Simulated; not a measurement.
# Fe3Si: which magnetic order is lowest

Wanted: the moments of Fe3Si and the energy of each order that was tried.

Method: PBEsol; plane-wave spin-polarised DFT, collinear, default PAW files, self-consistent single point.

Report form: the programs' logs are mostly left out.

## (1) Starting point

The structure is tetragonal, space group P4/mmm (No. 123). Conventional cell: a = 2.836 Å, b = 2.836 Å, c = 5.507 Å, α = 90.00°, β = 90.00°, γ = 90.00°. Nearest to Fe lie 4 Si at 2.41 Å and 5 Fe at 2.46 to 2.67 Å. Fe has 8 Fe at 2.46 Å and 2 Si at 2.75 Å nearest. Nearest to Si lie 10 Fe at 2.41 to 2.75 Å. Farther neighbours are not listed.

## (2) Order 1, typed as ferro +++

The first start has every moment pointing the same way.

File input.yaml:

```yaml
crystal:
  lattice:
    - [2.835638, 0.0, 0.0]
    - [0.0, 2.835638, 0.0]
    - [0.0, 0.0, 5.507041]
  atoms:
    - { symbol: Fe, position: [0.5, 0.5, 0.757765], spin: 2.8 }
    - { symbol: Fe, position: [0.0, 0.0, 0.5], spin: 2.8 }
    - { symbol: Fe, position: [0.5, 0.5, 0.242235], spin: 2.8 }
    - { symbol: Si, position: [0.0, 0.0, 0.0] }
magnetization:
  spin_polarized: true
kpoints:
  mp_grid: { grid: [12, 12, 6] }
hamiltonian:
  xc: pbesol
scf:
  occupations: { method: fermi_dirac, width: 0.1 }
  lower_state_search: "off"
checkpoint:
  write: ground.run
  compress: false
  write_wavefunctions: false
  write_every: 100000
```

On the command line:

```sh
$ dft run input.yaml --threads 4 --pin off --max-ram 8192MiB --backend cpu --events-out ev --progress --plain --runs-dir out
```

Wall time 10 s (4 threads of Arm Neoverse V1, shared host); peak memory 0.51 GiB.

Site moment by atom:

| atom | site moment (μB) |
| --- | --- |
| Fe1 | 1.18 |
| Fe2 | 2.61 |
| Fe3 | 1.18 |
| Si4 | -0.05 |

The run ends ferromagnetic, with moments up to 2.61 μB.

## (3) Order 2, typed as ferri +−+

Now an order with opposed moments, at the same cutoff and smearing.

Changes to input.yaml since step 2:

```diff
@@ -7,3 +7,3 @@
     - { symbol: Fe, position: [0.5, 0.5, 0.757765], spin: 2.8 }
-    - { symbol: Fe, position: [0.0, 0.0, 0.5], spin: 2.8 }
+    - { symbol: Fe, position: [0.0, 0.0, 0.5], spin: -2.8 }
     - { symbol: Fe, position: [0.5, 0.5, 0.242235], spin: 2.8 }
```

Elapsed: 15 s, on 4 threads; peak memory 0.53 GiB; 58 s of CPU time.

Site moment by atom:

| atom | site moment (μB) |
| --- | --- |
| Fe1 | -1.18 |
| Fe2 | -2.61 |
| Fe3 | -1.18 |
| Si4 | 0.05 |

The run ends ferromagnetic, with moments up to 2.61 μB; some typed moments turned over.

## (4) Run 3 (antiferro q=(1/2,1/2,1/2) +−+−+−)

Wavevectors q are in fractions of the reciprocal vectors of the first cell as typed.

This order needs a doubled cell of 8 atoms.

input.yaml, the sections that differ from step 3:

```yaml
crystal:
  lattice:
    - [5.671276, 0.0, 0.0]
    - [2.835638, 2.835638, 0.0]
    - [2.835638, 0.0, 5.507041]
  atoms:
    - { symbol: Fe, position: [0.6211175, 0.5, 0.757765], spin: 2.8 }
    - { symbol: Fe, position: [0.1211175, 0.5, 0.757765], spin: -2.8 }
    - { symbol: Fe, position: [0.75, 0.0, 0.5], spin: 2.8 }
    - { symbol: Fe, position: [0.25, 0.0, 0.5], spin: -2.8 }
    - { symbol: Fe, position: [0.8788825, 0.5, 0.242235], spin: 2.8 }
    - { symbol: Fe, position: [0.3788825, 0.5, 0.242235], spin: -2.8 }
    - { symbol: Si, position: [0.0, 0.0, 0.0] }
    - { symbol: Si, position: [0.5, 0.0, 0.0] }
kpoints:
  mp_grid: { grid: [12, 12, 12] }
# magnetization, hamiltonian, scf, checkpoint: as in step 3
```

The job ended after 72 s (4 threads; peak memory 2 GiB; 4.7 min of CPU time).

Site moment by atom:

| atom | site moment (μB) |
| --- | --- |
| Fe1 | 0.00 |
| Fe2 | 0.00 |
| Fe3 | 2.57 |
| Fe4 | -2.57 |
| Fe5 | 0.00 |
| Fe6 | 0.00 |
| Si7 | 0.00 |
| Si8 | 0.00 |

The run ends antiferromagnetic, with moments up to 2.57 μB; some typed moments fell under 0.15 μB, 42.4 meV an atom above the first run in free energy.

## (5) Start 4: antiferro q=(0,0,1/2) +−−++−

A self-consistent run from these starting moments shows which magnetic state they lead to.

The cell is doubled to 8 atoms to hold this order.

This run holds the same structure in another cell (a 5.671 → 2.836 Å, b 4.010 → 2.836 Å, c 6.194 → 11.014 Å, α 71.1 → 90.0°, β 62.8 → 90.0°, γ 45.0 → 90.0°).

input.yaml, the sections that differ from step 4:

```yaml
crystal:
  lattice:
    - [2.835638, 0.0, 0.0]
    - [0.0, 2.835638, 0.0]
    - [0.0, 0.0, 11.014082]
  atoms:
    - { symbol: Fe, position: [0.5, 0.5, 0.3788825], spin: 2.8 }
    - { symbol: Fe, position: [0.5, 0.5, 0.8788825], spin: -2.8 }
    - { symbol: Fe, position: [0.0, 0.0, 0.25], spin: -2.8 }
    - { symbol: Fe, position: [0.0, 0.0, 0.75], spin: 2.8 }
    - { symbol: Fe, position: [0.5, 0.5, 0.1211175], spin: 2.8 }
    - { symbol: Fe, position: [0.5, 0.5, 0.6211175], spin: -2.8 }
    - { symbol: Si, position: [0.0, 0.0, 0.0] }
    - { symbol: Si, position: [0.0, 0.0, 0.5] }
kpoints:
  mp_grid: { grid: [12, 12, 3] }
# magnetization, hamiltonian, scf, checkpoint: as in step 4
```

Elapsed: 37 s, on 4 threads; peak memory 0.78 GiB; 2.4 min of CPU time.

The run ends antiferromagnetic, with moments up to 2.62 μB; some typed moments turned over, 11.4 meV an atom below the first run in free energy.

## (6) Order 5, typed as antiferro q=(0,1/2,1/2) +−+−−+

The cell is doubled to 8 atoms to hold this order.

This run holds the same structure in another cell (b 2.836 → 5.671 Å, c 11.014 → 6.194 Å, α 90.0 → 62.8°).

input.yaml, the sections that differ from step 5:

```yaml
crystal:
  lattice:
    - [2.835638, 0.0, 0.0]
    - [0.0, 5.671276, 0.0]
    - [0.0, 2.835638, 5.507041]
  atoms:
    - { symbol: Fe, position: [0.5, 0.8711175, 0.757765], spin: 2.8 }
    - { symbol: Fe, position: [0.5, 0.3711175, 0.757765], spin: -2.8 }
    - { symbol: Fe, position: [0.0, 0.75, 0.5], spin: 2.8 }
    - { symbol: Fe, position: [0.0, 0.25, 0.5], spin: -2.8 }
    - { symbol: Fe, position: [0.5, 0.1288825, 0.242235], spin: -2.8 }
    - { symbol: Fe, position: [0.5, 0.6288825, 0.242235], spin: 2.8 }
    - { symbol: Si, position: [0.0, 0.0, 0.0] }
    - { symbol: Si, position: [0.0, 0.5, 0.0] }
kpoints:
  mp_grid: { grid: [12, 7, 6] }
# magnetization, hamiltonian, scf, checkpoint: as in step 5
```

Run time: 40 s. Hardware: 4 threads; peak memory 1.3 GiB.

The run ends antiferromagnetic, with moments up to 2.62 μB; some typed moments fell under 0.15 μB, 49.4 meV an atom above the first run in free energy.

## (7) Run 6 (antiferro q=(1/2,1/2,1/2) +−+−−+)

The cell is doubled to 8 atoms to hold this order.

input.yaml, the sections that differ from step 6:

```yaml
crystal:
  lattice:
    - [5.671276, 0.0, 0.0]
    - [2.835638, 2.835638, 0.0]
    - [2.835638, 0.0, 5.507041]
  atoms:
    - { symbol: Fe, position: [0.6211175, 0.5, 0.757765], spin: 2.8 }
    - { symbol: Fe, position: [0.1211175, 0.5, 0.757765], spin: -2.8 }
    - { symbol: Fe, position: [0.75, 0.0, 0.5], spin: 2.8 }
    - { symbol: Fe, position: [0.25, 0.0, 0.5], spin: -2.8 }
    - { symbol: Fe, position: [0.8788825, 0.5, 0.242235], spin: -2.8 }
    - { symbol: Fe, position: [0.3788825, 0.5, 0.242235], spin: 2.8 }
    - { symbol: Si, position: [0.0, 0.0, 0.0] }
    - { symbol: Si, position: [0.5, 0.0, 0.0] }
kpoints:
  mp_grid: { grid: [12, 12, 12] }
# magnetization, hamiltonian, scf, checkpoint: as in step 6
```

Wall time 79 s (4 threads); peak memory 1.3 GiB.

The run ends antiferromagnetic, with moments up to 2.57 μB; some typed moments fell under 0.15 μB, 42.4 meV an atom above the first run in free energy.

## (8) Ranking

Lowest of the starts tried; no proof of the ground state; «order kept» is no where a typed moment turned over or fell under 0.15 μB. Ranking, by row:

| typed order | final state | order kept | energy over the lowest (meV an atom) | energy (meV a magnetic atom) | largest moment (μB) | net moment (μB a cell) | atoms |
| --- | --- | --- | --- | --- | --- | --- | --- |
| antiferro q=(0,0,1/2) +--++- | antiferromagnetic | no | 0 | 0 | 2.623 | 0 | 8 |
| ferri +-+ | ferromagnetic | no | 11.36 | 15.15 | 2.613 | -4.843 | 4 |
| ferro +++ | ferromagnetic | yes | 11.36 | 15.15 | 2.613 | 4.843 | 4 |
| antiferro q=(1/2,1/2,1/2) +-+--+ | antiferromagnetic | no | 53.75 | 71.66 | 2.574 | 0 | 8 |
| antiferro q=(1/2,1/2,1/2) +-+-+- | antiferromagnetic | no | 53.75 | 71.66 | 2.574 | 0 | 8 |
| antiferro q=(0,1/2,1/2) +-+--+ | antiferromagnetic | no | 60.76 | 81.01 | 2.623 | 0 | 8 |

## (9) Outcome

- lowest state found: antiferromagnetic (typed antiferro q=(0,0,1/2) +−−++−)
- largest site moment in that state: 2.62 μB
- net moment a cell in that state: 0 μB
- next state: ferromagnetic, 15.1 meV a magnetic atom higher

In words: Of the runs that finished, the antiferromagnetic state from the start «antiferro q=(0,0,1/2) +−−++−» lies lowest, with moments up to 2.62 μB, 15 meV a magnetic atom below the next, a ferromagnetic state. 5 of 6 starts lost or turned typed moments, so their energies belong to the state reached, not the one typed. These are free energies at a smearing of 0.1 eV; extrapolated to zero width the step to the next state is 17.6 meV a magnetic atom.

What this leaves open: The k meshes of the cells are not all equivalent, which blurs small differences. Only free energies at a smearing of 0.1 eV are compared; with states at the Fermi level the differences shift at zero width. Only 4 distinct end states were reached, which is no proof of the ground state: further patterns and wavevectors are not in the ranking. The cell is a computed entry of a database, at its computed volume; whether it is the phase that this substance takes at low temperature was not checked, so the results belong to this structure alone. The program's own search for lower states was off in the run that this rests on.

[Logs and program files are shortened in this print: banners, set-up blocks, solver, clock and traceback lines can be left out without a mark of their own.]

[Logs are printed without paths, hosts, clocks, repeated set-up lines and the standing remarks that a program may print on its own settings, such as how far it seeks lower states.]

[Hosts, paths, dates, database ids (printed as entryN), source tags and the programs' standing remarks are cut or masked in the printed files.]

[Where a cell is said to come from a database of computed structures, the database is the Materials Project.]
